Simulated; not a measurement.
# NaC: band edges against volume, part 3 of 4

Wanted: the band edges of NaC over a range of volumes.

DFT PBE, scalar-relativistic, plane waves, PAW.

So far, gap on the ground-state mesh (eV): step 2 (tight relaxation) 3.50; step 5 (effective masses, V/V0 1.06) 3.54.

## 8. Effective masses, V/V0 1.03

input.yaml

```yaml
crystal:
  lattice:
    - [-2.1152715459, 2.7336050939, 3.2158402595]
    - [2.1152715459, -2.7336050939, 3.2158402595]
    - [2.1152715459, 2.7336050939, -3.2158402595]
  atoms:
    - { symbol: Na, position: [0.7548719697, 0.7548719697, 0.0] }
    - { symbol: Na, position: [0.2451280303, 0.2451280303, 0.0] }
    - { symbol: C, position: [0.6154994939, 0.0, 0.6154994939] }
    - { symbol: C, position: [0.3845005061, 0.0, 0.3845005061] }
kpoints:
  mp_grid: { grid: [8, 8, 8] }
hamiltonian:
  xc: pbe
scf:
  occupations: { method: gaussian, width: 0.01 }
  n_extra_bands: 10
output:
  eigenvalues: true
  eigenstates:
    kpoints:
      - [0.0, 0.0, -0.5]
      - [-0.002693247, 0.002693247, -0.497306753]
      - [0.003480534, -0.003480534, -0.496519466]
      - [0.004094535, 0.004094535, -0.504094535]
      - [0.000556696, -0.000556696, -0.495634477]
      - [-0.004365523, 0.004365523, -0.500556696]
      - [0.00099086, 0.004799687, -0.50099086]
      - [-0.004799687, -0.00099086, -0.495200313]
      [... 204 more points cut here ...]
checkpoint:
  read: start.run
  write: ck
  compress: false
  write_wavefunctions: false
  write_every: 100000
```

Launch:

```console
> dft run input.yaml --threads 4 --pin off --max-ram 8192MiB --backend cpu --events-out ev --progress --plain --runs-dir out
```

Numbers of over 12 decimals in the logs are rounded to 6 here.

Log:

```text
[...]
Crystal: 4 atoms, lattice volume = 74.380 Å³
Basis set: ecut = 420 eV, 1437 PW (Γ)
Bands: 23, of which v1, the nominal top of the filled ones, is band 13 counted from 1 (12 counted from 0)
Symmetry: 8 space group operations
[...]
k-points: 95 of 512
[...]
--- Band table (eV; the first three rows and the last of 95) ---
  k-point 0: bands = [... 9 lower, -1.4872, -0.3549, 0.4010, 0.4823, 5.5639, 6.7174, 6.9752, 10.1274, ... 6 higher]
  k-point 1: bands = [... 9 lower, -1.6213, -0.2371, 0.3513, 0.5092, 5.6452, 6.4992, 6.9739, 10.0769, ... 6 higher]
  k-point 2: bands = [... 9 lower, -1.8313, -0.1971, 0.2391, 0.7188, 5.6733, 5.8101, 7.4640, 10.2981, ... 6 higher]
  k-point 94: bands = [... 9 lower, -1.9726, -0.6302, 0.2533, 0.7338, 6.9166, 7.8544, 7.8620, 7.9932, ... 6 higher]
[key lines of the parts left out:]
SCF converged after 2 iterations
Free energy (F): -3473.826953 eV
Fermi energy:    2.912835 eV
```

The job ended after 5.9 s (4 threads of Intel Xeon Platinum 8259CL at 2.50GHz (Skylake/Cascade Lake), shared host; peak memory 0.48 GiB).

At V/V0 = 1.03 the gap is 3.52 eV, from W to T, against 3.54 eV (W to T) at 1.06.

## 9. Another volume, V/V0 0.97

The next volume of the series.

The cell differs from the one that the last finished run ended in (a 4.721 → 4.630 Å, b 4.721 → 4.630 Å, c 4.721 → 4.630 Å, α 126.8 → 127.0°, β 109.2 → 109.0°).

input.yaml

```yaml
crystal:
  lattice:
    - [-2.0660979458, 2.6880325504, 3.1531559486]
    - [2.0660979458, -2.6880325504, 3.1531559486]
    - [2.0660979458, 2.6880325504, -3.1531559486]
  atoms:
    - { symbol: Na, position: [0.7551456371, 0.7551456371, 0.0] }
    - { symbol: Na, position: [0.2448543629, 0.2448543629, 0.0] }
    - { symbol: C, position: [0.6161670948, 0.0, 0.6161670948] }
    - { symbol: C, position: [0.3838329052, 0.0, 0.3838329052] }
kpoints:
  mp_grid: { grid: [8, 8, 8] }
hamiltonian:
  xc: pbe
scf:
  occupations: { method: gaussian, width: 0.02 }
output:
  forces: true
  stress: true
  eigenvalues: true
relax:
  adjacent_minimum: "off"
  f_tol: 0.001
  max_steps: 60
  cell: { stress_tol: 0.02, fix: [volume] }
```

Log:

```text
[...]
Crystal: 4 atoms, lattice volume = 70.047 Å³
Basis set: ecut = 420 eV, 1377 PW (Γ), exchange–correlation on 64×64×64 points (8 copies of the dense FFT grid, shifted against one another)
Bands: 17, of which v1, the nominal top of the filled ones, is band 13 counted from 1 (12 counted from 0)
Symmetry: 8 space group operations
[...]
k-points: 95 of 512
[...]
--- Relaxed structure (5 steps of the walk, 5 accepted, 1 SCFs on fresh bases) ---
[...]
cell:  # Å, volume = 70.0472 Å³
    - [-2.058427, 2.696959, 3.154432]
    - [2.058427, -2.696959, 3.154432]
    - [2.058427, 2.696959, -3.154432]
  atoms:
    - { symbol: Na, position: [0.755519, 0.755519, 0] }
    - { symbol: Na, position: [0.244481, 0.244481, 0] }
    - { symbol: C, position: [0.616851, 0, 0.616851] }
    - { symbol: C, position: [0.383149, 0, 0.383149] }
[key lines of the parts left out:]
SCF converged after 6 iterations
Free energy (F): -3473.826522 eV
Fermi energy:    3.234054 eV
P = ⅓ Tr σ = 0.9342 GPa (9.342 kbar)
```

The job ended after 12 s (4 threads; peak memory 0.49 GiB).

The steps of the relaxation:

```
step  energy less that of the first step (eV)  largest force component (eV/Å)  pressure (GPa)  volume (Å³)
   1                                   0.0000                          0.8995            1.74        70.05
   2                                  -0.0052                          0.1303            1.06        70.05
   3                                  -0.0053                          0.0017            0.94        70.05
   4                                  -0.0053                          0.0032            0.93        70.05
   5                                  -0.0053                          0.0005            0.94        70.05
  6*                                  -0.0053                          0.0008            0.93        70.05
```

Relaxation steps marked * repeat the geometry before them on a plane-wave basis chosen anew for their cell, so energy and pressure can jump there.

Forces are held to the 8 operations that the run works with; a distortion that breaks them can't arise in this run.

```
conventional cell, symmetrised  before  after  change
                         a (Å)   4.132  4.117  -0.4 %
                         b (Å)   5.376  5.394  +0.3 %
                         c (Å)   6.306  6.309  +0.0 %
              volume (Å³/atom)   17.51  17.51  -0.0 %
```

Final coordinates:

```xyz
4
Lattice="-2.0584 2.6970 3.1544 2.0584 -2.6970 3.1544 2.0584 2.6970 -3.1544" Properties=species:S:1:pos:R:3 pbc="T T T"
Na    0.0000    0.0000    4.7665
Na    0.0000    0.0000    1.5424
C     0.0000    3.3272    0.0000
C     0.0000    2.0667    0.0000
```

The relaxation ends with a largest force component of 8.4e-4 eV/Å.

## 10. Bands over the whole zone, V/V0 0.97

input.yaml

```yaml
crystal:
  lattice:
    - [-2.0584268038, 2.6969589562, 3.1544315976]
    - [2.0584268038, -2.6969589562, 3.1544315976]
    - [2.0584268038, 2.6969589562, -3.1544315976]
  atoms:
    - { symbol: Na, position: [0.7555194842, 0.7555194842, 0.0] }
    - { symbol: Na, position: [0.2444805158, 0.2444805158, 0.0] }
    - { symbol: C, position: [0.616850748, 0.0, 0.616850748] }
    - { symbol: C, position: [0.383149252, 0.0, 0.383149252] }
kpoints:
  mp_grid: { grid: [8, 8, 8] }
  band_path:
    path:
      - [[0.0, 0.0, 0.0], [0.5, 0.5, -0.5], [0.35645563, 0.64354437, -0.35645563]]
      - [[-0.35645563, 0.35645563, 0.35645563], [0.0, 0.0, 0.0], [0.4327454, -0.4327454, 0.4327454]]
      - [[0.5672546, 0.4327454, -0.4327454], [0.5, 0.5, -0.5]]
      - [[0.0, 0.0, 0.0], [0.0, 0.5, 0.0], [0.25, 0.25, 0.25], [0.5, 0.0, 0.0], [0.0, 0.0, 0.0], [0.0, 0.0, 0.5], [0.25, 0.25, 0.25]]
    npoints: 8
hamiltonian:
  xc: pbe
scf:
  occupations: { method: gaussian, width: 0.01 }
  n_extra_bands: 10
output:
  eigenvalues: true
  boltztrap: { nscf_kmesh: [12, 12, 12] }
checkpoint:
  read: start.run
  write: ck
  compress: false
  write_wavefunctions: false
  write_every: 100000
```

Log:

```text
[...]
Crystal: 4 atoms, lattice volume = 70.047 Å³
Basis set: ecut = 420 eV, 1377 PW (Γ)
Bands: 23, of which v1, the nominal top of the filled ones, is band 13 counted from 1 (12 counted from 0)
Symmetry: 8 space group operations
[...]
k-points: 95 of 512
[...]
--- Band table (eV; the first three rows and the last of 95) ---
  k-point 0: bands = [... 9 lower, -1.1677, -0.0878, 0.7112, 0.8249, 5.8778, 7.3536, 7.3620, 10.7576, ... 6 higher]
  k-point 1: bands = [... 9 lower, -1.3162, 0.0448, 0.6585, 0.8466, 5.9687, 6.9345, 7.5354, 10.7208, ... 6 higher]
  k-point 2: bands = [... 9 lower, -1.5406, 0.0910, 0.5404, 1.0536, 6.0346, 6.1571, 8.0614, 10.9831, ... 6 higher]
  k-point 94: bands = [... 9 lower, -1.6989, -0.3957, 0.5905, 1.0440, 7.3761, 8.2700, 8.2711, 8.6567, ... 6 higher]
[key lines of the parts left out:]
SCF converged after 2 iterations
Free energy (F): -3473.826352 eV
Fermi energy:    3.234041 eV
```

Wall time 5.7 s (4 threads); peak memory 0.49 GiB; 21 s of CPU time.

The electronic bands at the labelled points (eV, zero at the Fermi level of the run; v1 is the highest filled band, c1 the lowest empty one):

```
     point     v4     v3     v2     v1    c1    c2    c3    c4
         Γ  -4.40  -3.32  -2.52  -2.41  2.64  4.12  4.13  7.52
   halfway  -4.69  -3.65  -2.53  -2.14  3.60  4.53  4.61  5.67
         X  -4.93  -3.63  -2.64  -2.19  4.14  5.04  5.04  5.42
   halfway  -4.88  -3.55  -2.84  -2.17  4.11  4.54  4.91  5.83
        F2  -4.74  -3.33  -3.24  -2.13  3.72  4.04  4.54  6.26
jump to Σ0  -4.74  -3.33  -3.24  -2.13  3.72  4.04  4.54  6.26
   halfway  -4.41  -3.65  -2.70  -2.28  3.07  3.25  4.16  6.95
         Γ  -4.40  -3.32  -2.52  -2.41  2.64  4.12  4.13  7.52
   halfway  -5.11  -2.96  -2.48  -2.09  3.05  3.81  4.12  5.93
        Y0  -4.99  -3.58  -2.63  -2.11  4.09  4.67  4.91  5.33
jump to U0  -4.99  -3.58  -2.63  -2.11  4.09  4.67  4.91  5.33
   halfway  -4.95  -3.62  -2.64  -2.17  4.13  4.93  5.00  5.39
         X  -4.93  -3.63  -2.64  -2.19  4.14  5.04  5.04  5.42
 jump to Γ  -4.40  -3.32  -2.52  -2.41  2.64  4.12  4.13  7.52
   halfway  -4.45  -3.59  -2.58  -2.34  2.83  3.85  4.39  7.23
         R  -4.50  -3.75  -2.66  -2.38  2.44  4.68  4.69  5.96
   halfway  -4.70  -3.62  -2.76  -2.04  2.22  3.72  6.10  6.19
         W  -4.87  -3.45  -2.92  -1.74  2.05  3.36  6.14  6.76
   halfway  -5.06  -3.06  -2.89  -1.85  2.75  3.11  5.56  7.08
         S  -5.22  -2.88  -2.50  -2.08  2.86  4.13  4.49  6.18
   halfway  -4.90  -2.96  -2.46  -2.37  2.84  4.13  4.28  6.49
         Γ  -4.40  -3.32  -2.52  -2.41  2.64  4.12  4.13  7.52
   halfway  -4.78  -3.14  -2.69  -2.18  2.80  2.92  4.83  7.75
         T  -4.95  -3.30  -2.84  -1.77  1.74  3.09  6.53  7.10
   halfway  -4.91  -3.37  -2.88  -1.75  1.89  3.22  6.34  6.96
         W  -4.87  -3.45  -2.92  -1.74  2.05  3.36  6.14  6.76
```

The electronic bands as a text plot (rows in eV, shown from -5.2 to 6.3 only; labels by their first letter):

```
    6.1 |        +++         +         +++++++   +++        +   +
    5.6 |   +  ++             ++ ++      +    +
    5.1 |    +++++              +++            ++          +
    4.6 |  ++++  ++            +++   ++++        ++      ++
    4.1 |+++ + ++++++++++++++++ +++++ +  +       ++++++++
    3.7 |   +       ++  +    +++    ++    ++    +       +
    3.2 |  +       +++++     ++             ++++         + ++++++
    2.7 |++             +++++      +++++        +++++++++++
    2.2 |                               +++++++            +    +
    1.7 |                                                   ++++
    1.3 |
    0.8 |
    0.3 |
   -0.2 |
   -0.7 |
   -1.1 |
   -1.6 |                                  ****             *****
   -2.1 | **************     ******  **  **    *****     ***
   -2.6 |********     *********************     ************
   -3.1 |        *****     * **            **********************
   -3.5 |******************    ***************                ***
   -4.0 |
   -4.5 |****      *********       ********          *****
   -5.0 |    ******         *******        **********     *******
         Γ     X F|Σ      Γ     YX|Γ    R   W    S     Γ     T  W
```

On this path the gap is indirect, 3.48 eV, with the valence top at W and the conduction bottom at T. The least direct gap is 3.51 eV.

## 11. Curvature at the band edges, V/V0 0.97

input.yaml, the sections that differ from step 10:

```yaml
kpoints:
  mp_grid: { grid: [8, 8, 8] }
output:
  eigenvalues: true
  eigenstates:
    kpoints:
      - [0.0, 0.0, -0.5]
      - [-0.00262087, 0.00262087, -0.49737913]
      - [0.003433875, -0.003433875, -0.496566125]
      - [0.004016347, 0.004016347, -0.504016347]
      - [0.000574881, -0.000574881, -0.495718649]
      - [-0.004281351, 0.004281351, -0.500574881]
      - [0.000986751, 0.004693221, -0.500986751]
      - [-0.004693221, -0.000986751, -0.495306779]
      [... 151 more points cut here ...]
# crystal, hamiltonian, scf, checkpoint: as in step 10
```

Log:

```text
[...]
Crystal: 4 atoms, lattice volume = 70.047 Å³
Basis set: ecut = 420 eV, 1377 PW (Γ)
Bands: 23, of which v1, the nominal top of the filled ones, is band 13 counted from 1 (12 counted from 0)
Symmetry: 8 space group operations
[...]
k-points: 95 of 512
[...]
--- Band table (eV; the first three rows and the last of 95) ---
  k-point 0: bands = [... 9 lower, -1.1677, -0.0878, 0.7112, 0.8249, 5.8778, 7.3536, 7.3620, 10.7576, ... 6 higher]
  k-point 1: bands = [... 9 lower, -1.3162, 0.0448, 0.6585, 0.8466, 5.9687, 6.9345, 7.5354, 10.7208, ... 6 higher]
  k-point 2: bands = [... 9 lower, -1.5406, 0.0910, 0.5404, 1.0536, 6.0346, 6.1571, 8.0614, 10.9831, ... 6 higher]
  k-point 94: bands = [... 9 lower, -1.6989, -0.3957, 0.5905, 1.0440, 7.3761, 8.2700, 8.2711, 8.6567, ... 6 higher]
[key lines of the parts left out:]
SCF converged after 2 iterations
Free energy (F): -3473.826352 eV
Fermi energy:    3.234041 eV
```

The job ended after 4 s (4 threads; peak memory 0.47 GiB).

At V/V0 = 0.97 the gap is 3.48 eV, from W to T, against 3.52 eV (W to T) at 1.03.

## 12. Another volume, V/V0 0.94

The next volume of the series.

The cell differs from the one that the last finished run ended in (a 4.633 → 4.582 Å, b 4.633 → 4.582 Å, c 4.633 → 4.582 Å, α 127.2 → 127.0°, β 108.8 → 109.0°).

input.yaml

```yaml
crystal:
  lattice:
    - [-2.044574527, 2.660030175, 3.1203081854]
    - [2.044574527, -2.660030175, 3.1203081854]
    - [2.044574527, 2.660030175, -3.1203081854]
  atoms:
    - { symbol: Na, position: [0.7551456371, 0.7551456371, 0.0] }
    - { symbol: Na, position: [0.2448543629, 0.2448543629, 0.0] }
    - { symbol: C, position: [0.6161670948, 0.0, 0.6161670948] }
    - { symbol: C, position: [0.3838329052, 0.0, 0.3838329052] }
kpoints:
  mp_grid: { grid: [8, 8, 8] }
hamiltonian:
  xc: pbe
scf:
  occupations: { method: gaussian, width: 0.02 }
output:
  forces: true
  stress: true
  eigenvalues: true
relax:
  adjacent_minimum: "off"
  f_tol: 0.001
  max_steps: 60
  cell: { stress_tol: 0.02, fix: [volume] }
```

Log:

```text
[...]
Crystal: 4 atoms, lattice volume = 67.881 Å³
Basis set: ecut = 420 eV, 1341 PW (Γ), exchange–correlation on 64×64×64 points (8 copies of the dense FFT grid, shifted against one another)
Bands: 17, of which v1, the nominal top of the filled ones, is band 13 counted from 1 (12 counted from 0)
Symmetry: 8 space group operations
[...]
k-points: 95 of 512
[...]
--- Relaxed structure (5 steps of the walk, 5 accepted, 1 SCFs on fresh bases) ---
[...]
cell:  # Å, volume = 67.8808 Å³
    - [-2.028751, 2.678174, 3.123341]
    - [2.028751, -2.678174, 3.123341]
    - [2.028751, 2.678174, -3.123341]
  atoms:
    - { symbol: Na, position: [0.755994, 0.755994, 0] }
    - { symbol: Na, position: [0.244006, 0.244006, 0] }
    - { symbol: C, position: [0.617546, 0, 0.617546] }
    - { symbol: C, position: [0.382454, 0, 0.382454] }
[key lines of the parts left out:]
SCF converged after 6 iterations
Free energy (F): -3473.806728 eV
Fermi energy:    3.410935 eV
P = ⅓ Tr σ = 2.0275 GPa (20.275 kbar)
```

It took 12 s on 4 threads; peak memory 0.49 GiB.

Step by step:

```
step  energy less that of the first step (eV)  largest force component (eV/Å)  pressure (GPa)  volume (Å³)
   1                                   0.0000                          1.8893            3.76        67.88
   2                                  -0.0218                          0.2469            2.27        67.88
   3                                  -0.0223                          0.0080            2.04        67.88
   4                                  -0.0223                          0.0032            2.03        67.88
   5                                  -0.0223                          0.0004            2.03        67.88
  6*                                  -0.0224                          0.0010            2.03        67.88
```

Relaxation steps marked * repeat the geometry before them on a plane-wave basis chosen anew for their cell, so energy and pressure can jump there.

The run keeps the 8 symmetry operations that it works with, so distortions that break them were not tested.

```
conventional cell, symmetrised  before  after  change
                         a (Å)   4.089  4.058  -0.8 %
                         b (Å)   5.320  5.356  +0.7 %
                         c (Å)   6.241  6.247  +0.1 %
              volume (Å³/atom)   16.97  16.97  -0.0 %
```

The relaxation ends with a largest force component of 9.8e-4 eV/Å.

## 13. Band mesh and path, V/V0 0.94

input.yaml

```yaml
crystal:
  lattice:
    - [-2.0287510816, 2.6781739823, 3.1233413311]
    - [2.0287510816, -2.6781739823, 3.1233413311]
    - [2.0287510816, 2.6781739823, -3.1233413311]
  atoms:
    - { symbol: Na, position: [0.7559935918, 0.7559935918, 0.0] }
    - { symbol: Na, position: [0.2440064082, 0.2440064082, 0.0] }
    - { symbol: C, position: [0.6175458091, 0.0, 0.6175458091] }
    - { symbol: C, position: [0.3824541909, 0.0, 0.3824541909] }
kpoints:
  mp_grid: { grid: [8, 8, 8] }
  band_path:
    path:
      - [[0.0, 0.0, 0.0], [0.5, 0.5, -0.5], [0.35547721, 0.64452279, -0.35547721]]
      - [[-0.35547721, 0.35547721, 0.35547721], [0.0, 0.0, 0.0], [0.43381404, -0.43381404, 0.43381404]]
      - [[0.56618596, 0.43381404, -0.43381404], [0.5, 0.5, -0.5]]
      - [[0.0, 0.0, 0.0], [0.0, 0.5, 0.0], [0.25, 0.25, 0.25], [0.5, 0.0, 0.0], [0.0, 0.0, 0.0], [0.0, 0.0, 0.5], [0.25, 0.25, 0.25]]
    npoints: 8
hamiltonian:
  xc: pbe
scf:
  occupations: { method: gaussian, width: 0.01 }
  n_extra_bands: 10
output:
  eigenvalues: true
  boltztrap: { nscf_kmesh: [12, 12, 12] }
checkpoint:
  read: start.run
  write: ck
  compress: false
  write_wavefunctions: false
  write_every: 100000
```

Log:

```text
[...]
Crystal: 4 atoms, lattice volume = 67.881 Å³
Basis set: ecut = 420 eV, 1333 PW (Γ)
Bands: 23, of which v1, the nominal top of the filled ones, is band 13 counted from 1 (12 counted from 0)
Symmetry: 8 space group operations
[...]
k-points: 95 of 512
[...]
--- Band table (eV; the first three rows and the last of 95) ---
  k-point 0: bands = [... 9 lower, -0.9909, 0.0614, 0.8841, 1.0183, 6.0506, 7.5660, 7.7155, 11.1016, ... 6 higher]
  k-point 1: bands = [... 9 lower, -1.1473, 0.2025, 0.8297, 1.0361, 6.1467, 7.1583, 7.8609, 11.0740, ... 6 higher]
  k-point 2: bands = [... 9 lower, -1.3790, 0.2528, 0.7084, 1.2402, 6.2305, 6.3472, 8.3887, 11.3587, ... 6 higher]
  k-point 94: bands = [... 9 lower, -1.5465, -0.2646, 0.7817, 1.2152, 7.6270, 8.4968, 8.5013, 9.0210, ... 6 higher]
[key lines of the parts left out:]
SCF converged after 2 iterations
Free energy (F): -3473.806563 eV
Fermi energy:    3.410947 eV
```

Wall time 7.4 s (4 threads); peak memory 0.51 GiB.

## 14. Effective masses, V/V0 0.94

input.yaml, the sections that differ from step 13:

```yaml
kpoints:
  mp_grid: { grid: [8, 8, 8] }
output:
  eigenvalues: true
  eigenstates:
    kpoints:
      - [0.0, 0.0, -0.5]
      - [-0.002583086, 0.002583086, -0.497416914]
      - [0.003409957, -0.003409957, -0.496590043]
      - [0.003976762, 0.003976762, -0.503976762]
      - [0.000584686, -0.000584686, -0.495762279]
      - [-0.004237721, 0.004237721, -0.500584686]
      - [0.000985477, 0.004638513, -0.500985477]
      - [-0.004638513, -0.000985477, -0.495361487]
      [... 151 more points cut here ...]
# crystal, hamiltonian, scf, checkpoint: as in step 13
```

Log:

```text
[...]
Crystal: 4 atoms, lattice volume = 67.881 Å³
Basis set: ecut = 420 eV, 1333 PW (Γ)
Bands: 23, of which v1, the nominal top of the filled ones, is band 13 counted from 1 (12 counted from 0)
Symmetry: 8 space group operations
[...]
k-points: 95 of 512
[...]
--- Band table (eV; the first three rows and the last of 95) ---
  k-point 0: bands = [... 9 lower, -0.9909, 0.0614, 0.8841, 1.0183, 6.0506, 7.5660, 7.7155, 11.1016, ... 6 higher]
  k-point 1: bands = [... 9 lower, -1.1473, 0.2025, 0.8297, 1.0361, 6.1467, 7.1583, 7.8609, 11.0740, ... 6 higher]
  k-point 2: bands = [... 9 lower, -1.3790, 0.2528, 0.7084, 1.2402, 6.2305, 6.3472, 8.3887, 11.3587, ... 6 higher]
  k-point 94: bands = [... 9 lower, -1.5465, -0.2646, 0.7817, 1.2152, 7.6270, 8.4968, 8.5013, 9.0210, ... 6 higher]
[key lines of the parts left out:]
SCF converged after 2 iterations
Free energy (F): -3473.806563 eV
Fermi energy:    3.410947 eV
```

The job ended after 4 s (4 threads; peak memory 0.46 GiB).

At V/V0 = 0.94 the gap is 3.45 eV, from W to T, against 3.48 eV (W to T) at 0.97.

[end of part 3 of 4]

[Launcher and loader lines and one remark on files are left out of these logs.]

[Logs are printed without paths, hosts, clocks, repeated set-up lines and the standing remarks that a program may print on its own settings, such as how far it seeks lower states.]

[Hosts, paths, dates, database ids (printed as entryN), source tags and the programs' standing remarks are cut or masked in the printed files.]
